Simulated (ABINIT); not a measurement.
# A GW run on CsSnBr3 (Pm-3m) in ABINIT, with inputs changed

Aim: change inputs of a GW run on CsSnBr3 (Pm-3m) and see what moves.

Main program and level: ABINIT 10.8.3; PBE and many-body steps on it, plane waves.

**1. Starting point**

It takes space group Pm-3m (No. 221, cubic). Conventional cell: a = 5.785 Å, b = 5.785 Å, c = 5.785 Å, α = 90.00°, β = 90.00°, γ = 90.00°. Nearest to Cs lie 12 Br at 4.09 Å. Nearest to Sn lie 6 Br at 2.89 Å. Br has 2 Sn at 2.89 Å and 4 Cs at 4.09 Å nearest. Farther neighbours and most contacts between anions are not listed.

 The runs that relaxed it are not among those shown. Spin-orbit coupling is left out unless a step names it.

**2. Screening, 2×2×2 mesh, 279 bands, screening to 136.1 eV**

This step: ABINIT 10.8.3; RPA screening on PBE, plane waves, norm-conserving pseudopotentials.

The RPA dielectric matrix is built and inverted for each q.

run.abi reads:

```
acell 3*1.0 Angstrom
rprim 
  5.784800000000 0.000000000000 0.000000000000
  0.000000000000 5.784800000000 0.000000000000
  0.000000000000 0.000000000000 5.784800000000
ntypat 3
znucl 55 50 35
natom 5
typat 1 2 3 3 3
xred 
  0.000000000000 0.000000000000 0.000000000000
  0.500000000000 0.500000000000 0.500000000000
  0.500000000000 0.000000000000 0.500000000000
  0.500000000000 0.500000000000 0.000000000000
  0.000000000000 0.500000000000 0.500000000000
pp_dirpath "pseudos"
pseudos "Cs.upf, Sn.upf, Br.upf"
ecut 32
ngkpt 2 2 2
nshiftk 1
shiftk 0 0 0
kptopt 1
chksymbreak 0
istwfk *1
occopt 1
irdwfk 1
optdriver 3
nband 279
ecuteps 5
inclvkb 2
awtr 1
symchi 1
indata_prefix "in"
outdata_prefix "out"
tmpdata_prefix "tmp"
```

Command:

```console
> OMP_NUM_THREADS=1 mpirun -n 8 abinit run.abi > log
```

The log of the run:

```text
.Version 10.8.3 of ABINIT. v10.8.2 released Aug 2026.

 Symmetries : space group Pm -3 m (#221); Bravais cP (primitive cubic)
[... echo of the input left out ...]
== DATASET  1 ==================================================================
-   mpi_nproc: 8, omp_nthreads: 1 (-1 if OMP is not activated)

--- !DatasetInfo
iteration_state: {dtset: 1, }
dimensions: {natom: 5, nkpt: 4, mband: 279, nsppol: 1, nspinor: 1, nspden: 1, mpw: 11360, }
cutoff_energies: {ecut:  32.0, pawecutdg:  -1.0, }
electrons: {nelect:   4.40000000E+01, charge:   0.00000000E+00, occopt:   1.00000000E+00, tsmear:   1.00000000E-02, }

 SCREENING: Calculation of the susceptibility and dielectric matrices

 Based on a program developped by R.W. Godby, V. Olevano, G. Onida, and L. Reining.
 Incorporated in ABINIT by V. Olevano, G.-M. Rignanese, and M. Torrent.
.Using double precision arithmetic ; gwpc =  8

[... cell and pseudopotentials left out ...]
--------------------------------------------------------------------------------

 ==== K-mesh for the wavefunctions ====
 Number of points in the irreducible wedge :     4
[... list of points left out ...]
 Together with 48 symmetry operations and time-reversal symmetry
 yields     8 points in the full Brillouin Zone.

 ==== Q-mesh for the screening function ====
 Number of points in the irreducible wedge :     4
[... list of points left out ...]
 Together with 48 symmetry operations and time-reversal symmetry
 yields     8 points in the full Brillouin Zone.

 setmesh: FFT mesh size selected  =    40x   40x   40
          total number of points  =        64000

 vcoul_init : cutoff-mode = AUXILIARY_FUNCTION
 q-points for optical limit:   1
     1)      0.000010    0.000020    0.000030

- screening: taking advantage of time-reversal symmetry
- Maximum band index for partially occupied states nbvw = 22
- Remaining bands to be divided among processors   nbcw = 257
- Number of bands treated by each node ~32

 Number of electrons calculated from density =   44.0000; Expected =   44.0000
 average of density, n =  0.033681
 r_s =    1.9209
 omega_plasma =   17.7032 [eV]

 calculating chi0 at frequencies [eV] :
  1    0.000000E+00    0.000000E+00
  2    0.000000E+00    1.770317E+01

--------------------------------------------------------------------------------
  q-point number  1        q = ( 0.000000, 0.000000, 0.000000) [r.l.u.]
--------------------------------------------------------------------------------
[... chi0 elements left out ...]
 For q-point:  0.000010 0.000020 0.000030
  dielectric constant = 293.7538
  dielectric constant without local fields = 391.3883

  Average fulfillment of the sum rule on Im[epsilon] for q-point    1 :     86.82  [%]
[... wings left out ...]
  q-point number  2        q = ( 0.500000, 0.000000, 0.000000) [r.l.u.]
--------------------------------------------------------------------------------
[... chi0 elements left out ...]
  Average fulfillment of the sum rule on Im[epsilon] for q-point    2 :     92.81  [%]

 [... 2 further q-points ...]
```

The job ended after 63 s (8 MPI ranks of Arm Neoverse V1, shared host; peak memory 3.7 GiB; 8.3 min of CPU time).

This step gave:

```
ε∞ with local fields, on this mesh, along the program's q direction : 293.8
the same without local fields                                       : 391.4
plasma frequency                                                    : 17.70 eV
plane waves in the screening matrix                                 : 739
```

Local fields lower ε∞ by 25 %. The value itself is an artefact of the mesh, where one narrow direct gap carries too much weight.

**3. Base**

The self-energy is evaluated for the states that the input lists, and the levels follow from it, in one-shot runs by the linearised quasiparticle equation.

This step: G0W0 on PBE, plane waves, norm-conserving pseudopotentials.

Changes to run.abi since step 2:

```diff
@@ -26,8 +26,17 @@
 irdwfk 1
-optdriver 3
+optdriver 4
 nband 279
+gwcalctyp 0
+ecutsigx 32
+symsigma 1
+nkptgw 2
+kptgw 
+  0.5000000000 0.5000000000 0.5000000000
+  0.0000000000 0.0000000000 0.0000000000
+bdgw 
+  19 25
+  20 25
 ecuteps 5
-inclvkb 2
-awtr 1
-symchi 1
+irdscr 1
+ppmodel 1
 indata_prefix "in"
```

The log of the run:

```text
.Version 10.8.3 of ABINIT. v10.8.2 released Aug 2026.

 Symmetries : space group Pm -3 m (#221); Bravais cP (primitive cubic)
[... echo of the input left out ...]
== DATASET  1 ==================================================================
-   mpi_nproc: 8, omp_nthreads: 1 (-1 if OMP is not activated)

--- !DatasetInfo
iteration_state: {dtset: 1, }
dimensions: {natom: 5, nkpt: 4, mband: 279, nsppol: 1, nspinor: 1, nspden: 1, mpw: 11360, }
cutoff_energies: {ecut:  32.0, pawecutdg:  -1.0, }
electrons: {nelect:   4.40000000E+01, charge:   0.00000000E+00, occopt:   1.00000000E+00, tsmear:   1.00000000E-02, }

 SIGMA: Calculation of the GW corrections

 Based on a program developped by R.W. Godby, V. Olevano, G. Onida, and L. Reining.
 Incorporated in ABINIT by V. Olevano, G.-M. Rignanese, and M. Torrent.
.Using double precision arithmetic ; gwpc =  8

[... cell and pseudopotentials left out ...]
--------------------------------------------------------------------------------

 ==== K-mesh for the wavefunctions ====
 Number of points in the irreducible wedge :     4
[... list of points left out ...]
 Together with 48 symmetry operations and time-reversal symmetry
 yields     8 points in the full Brillouin Zone.

 ==== Q-mesh for screening function ====
 Number of points in the irreducible wedge :     4
[... list of points left out ...]
 Together with 48 symmetry operations and time-reversal symmetry
 yields     8 points in the full Brillouin Zone.

 vcoul_init : cutoff-mode = AUXILIARY_FUNCTION
 q-points for optical limit:   1
     1)      0.000010    0.000020    0.000030
 setmesh: FFT mesh size selected  =    60x   60x   60
          total number of points  =       216000

 Number of electrons calculated from density =   44.0000; Expected =   44.0000
 average of density, n =  0.033681
 r_s =    1.9209
 omega_plasma =   17.7032 [eV]

 === KS Band Gaps ===
  >>>> For spin  1
   Minimum direct gap =   0.3544 [eV], located at k-point      :   0.5000  0.5000  0.5000
   Fundamental gap    =   0.3544 [eV], Top of valence bands at :   0.5000  0.5000  0.5000
                                       Bottom of conduction at :   0.5000  0.5000  0.5000
 SIGMA fundamental parameters:
 PLASMON POLE MODEL  1
 number of plane-waves for SigmaX                11123
 number of plane-waves for SigmaC and W            739
 number of plane-waves for wavefunctions         11123
 number of bands                                   279
 number of independent spin polarizations            1
 number of spinorial components                      1
 number of k-points in IBZ                           4
 number of q-points in IBZ                           4
 number of symmetry operations                      48
 number of k-points in BZ                            8
 number of q-points in BZ                            8
 number of frequencies for dSigma/dE                 9
 frequency step for dSigma/dE [eV]                0.25
 number of omega for Sigma on real axis              0
 max omega for Sigma on real axis  [eV]           0.00
 zcut for avoiding poles [eV]                     0.10

 EPSILON^-1 parameters (SCR file):
 dimension of the eps^-1 matrix on file            739
 dimension of the eps^-1 matrix used               739
 number of plane-waves for wavefunctions         11123
 number of bands                                   279
 number of q-points in IBZ                           4
 number of frequencies                               2
 number of real frequencies                          1
 number of imag frequencies                          1

 matrix elements of self-energy operator (all in [eV])

 Perturbative Calculation

--- !SelfEnergy_ee
iteration_state: {dtset: 1, }
kpoint     : [   0.500,    0.500,    0.500, ]
spin       : 1
KS_gap     :    0.354
QP_gap     :    0.901
Delta_QP_KS:    0.546
data: !SigmaeeData |
     Band     E0 <VxcDFT>   SigX SigC(E0)      Z dSigC/dE  Sig(E)    E-E0       E
       19   0.445 -12.911 -16.414   2.706   0.768  -0.303 -13.523  -0.612  -0.167
       20   0.445 -12.911 -16.414   2.706   0.768  -0.303 -13.523  -0.612  -0.167
       21   0.445 -12.911 -16.414   2.706   0.768  -0.303 -13.523  -0.612  -0.167
       22   3.142 -13.814 -15.479   1.128   0.780  -0.281 -14.233  -0.420   2.723
       23   3.497  -9.837  -6.459  -3.218   0.795  -0.259  -9.710   0.127   3.623
       24   3.497  -9.837  -6.459  -3.218   0.795  -0.259  -9.710   0.127   3.623
[...]
--- !SelfEnergy_ee
iteration_state: {dtset: 1, }
kpoint     : [   0.000,    0.000,    0.000, ]
spin       : 1
KS_gap     :    5.162
QP_gap     :    5.807
Delta_QP_KS:    0.645
data: !SigmaeeData |
     Band     E0 <VxcDFT>   SigX SigC(E0)      Z dSigC/dE  Sig(E)    E-E0       E
[...]
23   5.230  -6.203  -2.626  -3.544   0.827  -0.208  -6.175   0.028   5.258
       24   6.219  -6.461  -2.803  -3.470   0.827  -0.209  -6.306   0.155   6.375
       25   6.219  -6.461  -2.803  -3.470   0.827  -0.209  -6.306   0.155   6.375

== END DATASET(S) ==============================================================
================================================================================

 -outvars: echo values of variables after computation  --------
           etotal      0.0000000000E+00
            nband         279
             nkpt           4
          spgroup         221
 [... the other variables as echoed above ...]

 Calculation completed.
```

Run time: 51 s. Hardware: 8 MPI ranks; peak memory 3.7 GiB.

This step gave:

* G0W0 gap on the points computed: 0.9000 eV
* starting gap on the mesh: 0.3543 eV
* k of the valence top: 0.5, 0.5, 0.5
* k of the conduction bottom: 0.5, 0.5, 0.5
* Z at the valence top: 0.78
* Z at the conduction bottom: 0.795
* least direct G0W0 gap on the computed points: 0.9000 eV

The gap on the mesh goes from 0.35 eV to 0.90 eV, a correction of +0.55 eV.

**4. Broadening of the poles**

Changes to run.abi since step 3:

```diff
@@ -41,2 +41,3 @@
 ppmodel 1
+zcut 1.0 eV
 indata_prefix "in"
```

The log of the run:

```text
.Version 10.8.3 of ABINIT. v10.8.2 released Aug 2026.

 Symmetries : space group Pm -3 m (#221); Bravais cP (primitive cubic)
[... echo of the input left out ...]
== DATASET  1 ==================================================================
-   mpi_nproc: 8, omp_nthreads: 1 (-1 if OMP is not activated)

--- !DatasetInfo
iteration_state: {dtset: 1, }
dimensions: {natom: 5, nkpt: 4, mband: 279, nsppol: 1, nspinor: 1, nspden: 1, mpw: 11360, }
cutoff_energies: {ecut:  32.0, pawecutdg:  -1.0, }
electrons: {nelect:   4.40000000E+01, charge:   0.00000000E+00, occopt:   1.00000000E+00, tsmear:   1.00000000E-02, }

 SIGMA: Calculation of the GW corrections

 Based on a program developped by R.W. Godby, V. Olevano, G. Onida, and L. Reining.
 Incorporated in ABINIT by V. Olevano, G.-M. Rignanese, and M. Torrent.
.Using double precision arithmetic ; gwpc =  8

[... cell and pseudopotentials left out ...]
--------------------------------------------------------------------------------

 ==== K-mesh for the wavefunctions ====
 Number of points in the irreducible wedge :     4
[... list of points left out ...]
 Together with 48 symmetry operations and time-reversal symmetry
 yields     8 points in the full Brillouin Zone.

 ==== Q-mesh for screening function ====
 Number of points in the irreducible wedge :     4
[... list of points left out ...]
 Together with 48 symmetry operations and time-reversal symmetry
 yields     8 points in the full Brillouin Zone.

 vcoul_init : cutoff-mode = AUXILIARY_FUNCTION
 q-points for optical limit:   1
     1)      0.000010    0.000020    0.000030
 setmesh: FFT mesh size selected  =    60x   60x   60
          total number of points  =       216000

 Number of electrons calculated from density =   44.0000; Expected =   44.0000
[...]
number of omega for Sigma on real axis              0
 max omega for Sigma on real axis  [eV]           0.00
 zcut for avoiding poles [eV]                     1.00

 EPSILON^-1 parameters (SCR file):
 dimension of the eps^-1 matrix on file            739
 dimension of the eps^-1 matrix used               739
 number of plane-waves for wavefunctions         11123
 number of bands                                   279
 number of q-points in IBZ                           4
 number of frequencies                               2
 number of real frequencies                          1
 number of imag frequencies                          1

 matrix elements of self-energy operator (all in [eV])

 Perturbative Calculation

--- !SelfEnergy_ee
iteration_state: {dtset: 1, }
kpoint     : [   0.500,    0.500,    0.500, ]
spin       : 1
KS_gap     :    0.354
QP_gap     :    0.901
Delta_QP_KS:    0.546
data: !SigmaeeData |
     Band     E0 <VxcDFT>   SigX SigC(E0)      Z dSigC/dE  Sig(E)    E-E0       E
       19   0.445 -12.911 -16.414   2.706   0.768  -0.303 -13.523  -0.612  -0.167
       20   0.445 -12.911 -16.414   2.706   0.768  -0.303 -13.523  -0.612  -0.167
       21   0.445 -12.911 -16.414   2.706   0.768  -0.303 -13.523  -0.612  -0.167
[...]
--- !SelfEnergy_ee
iteration_state: {dtset: 1, }
kpoint     : [   0.000,    0.000,    0.000, ]
spin       : 1
KS_gap     :    5.162
QP_gap     :    5.807
Delta_QP_KS:    0.645
data: !SigmaeeData |
     Band     E0 <VxcDFT>   SigX SigC(E0)      Z dSigC/dE  Sig(E)    E-E0       E
[...]
24   6.219  -6.461  -2.803  -3.470   0.827  -0.209  -6.306   0.155   6.375
       25   6.219  -6.461  -2.803  -3.470   0.827  -0.209  -6.306   0.155   6.375

== END DATASET(S) ==============================================================
================================================================================

 -outvars: echo values of variables after computation  --------
           etotal      0.0000000000E+00
            nband         279
             nkpt           4
          spgroup         221
 [... the other variables as echoed above ...]

 Calculation completed.
```

Wall time 51 s (8 MPI ranks); peak memory 3.7 GiB.

Numbers from this step:

```yaml
g0w0_gap_on_the_points_computed: 0.9000 eV
starting_gap_on_the_mesh: 0.3543 eV
k_of_the_valence_top: 0.5, 0.5, 0.5
k_of_the_conduction_bottom: 0.5, 0.5, 0.5
z_at_the_valence_top: 0.78
z_at_the_conduction_bottom: 0.795
least_direct_g0w0_gap_on_the_computed_points: 0.9000 eV
```

Against G0W0 in ABINIT (2×2×2 mesh, 279 bands, screening to 136.1 eV, Godby-Needs plasmon pole), the gap moves by +0.000 eV.

**5. No symmetry in the self-energy**

Changes to run.abi since step 4:

```diff
@@ -30,3 +30,3 @@
 ecutsigx 32
-symsigma 1
+symsigma 0
 nkptgw 2
@@ -41,3 +41,2 @@
 ppmodel 1
-zcut 1.0 eV
 indata_prefix "in"
```

The log of the run:

```text
.Version 10.8.3 of ABINIT. v10.8.2 released Aug 2026.

 Symmetries : space group Pm -3 m (#221); Bravais cP (primitive cubic)
[... echo of the input left out ...]
== DATASET  1 ==================================================================
-   mpi_nproc: 8, omp_nthreads: 1 (-1 if OMP is not activated)

--- !DatasetInfo
iteration_state: {dtset: 1, }
dimensions: {natom: 5, nkpt: 4, mband: 279, nsppol: 1, nspinor: 1, nspden: 1, mpw: 11360, }
cutoff_energies: {ecut:  32.0, pawecutdg:  -1.0, }
[...]
Band     E0 <VxcDFT>   SigX SigC(E0)      Z dSigC/dE  Sig(E)    E-E0       E
[...]
24   6.219  -6.461  -2.803  -3.470   0.827  -0.209  -6.306   0.155   6.375
       25   6.219  -6.461  -2.803  -3.470   0.827  -0.209  -6.306   0.155   6.375

== END DATASET(S) ==============================================================
================================================================================

 -outvars: echo values of variables after computation  --------
           etotal      0.0000000000E+00
            nband         279
             nkpt           4
          spgroup         221
 [... the other variables as echoed above ...]

 Calculation completed.
```

Elapsed: 97 s, on 8 MPI ranks; peak memory 3.7 GiB.

Numbers from this step:

- G0W0 gap on the points computed: 0.899 eV
- starting gap on the mesh: 0.3543 eV
- k of the valence top: 0.5, 0.5, 0.5
- k of the conduction bottom: 0.5, 0.5, 0.5
- least direct G0W0 gap on the computed points: 0.899 eV

Against G0W0 in ABINIT (2×2×2 mesh, 279 bands, screening to 136.1 eV, Godby-Needs plasmon pole), the gap moves by −0.001 eV.

(Part 1 of 3 ends here.)

[Paths, hosts, dates, memory and timing lines, banners, echoed tables and standing remarks are left out of the program output.]

[Logs are printed without paths, hosts, clocks, repeated set-up lines and the standing remarks that a program may print on its own settings, such as how far it seeks lower states.]

[Runs of the session that timed out or met a known fault of the program may be left out.]

[Hosts, paths, dates, database ids (printed as entryN), source tags and the programs' standing remarks are cut or masked in the printed files.]

[G0W0 gaps are taken among the corrected bands and points alone; a level outside them can change the order at an edge.]

[Where the unnamed code stands beside ABINIT at settings called matched, ABINIT's density can come from a denser mesh and the files from another edition; pairs whose starting gaps differed by over 0.03 eV were left out, so agreement reads better than it is.]
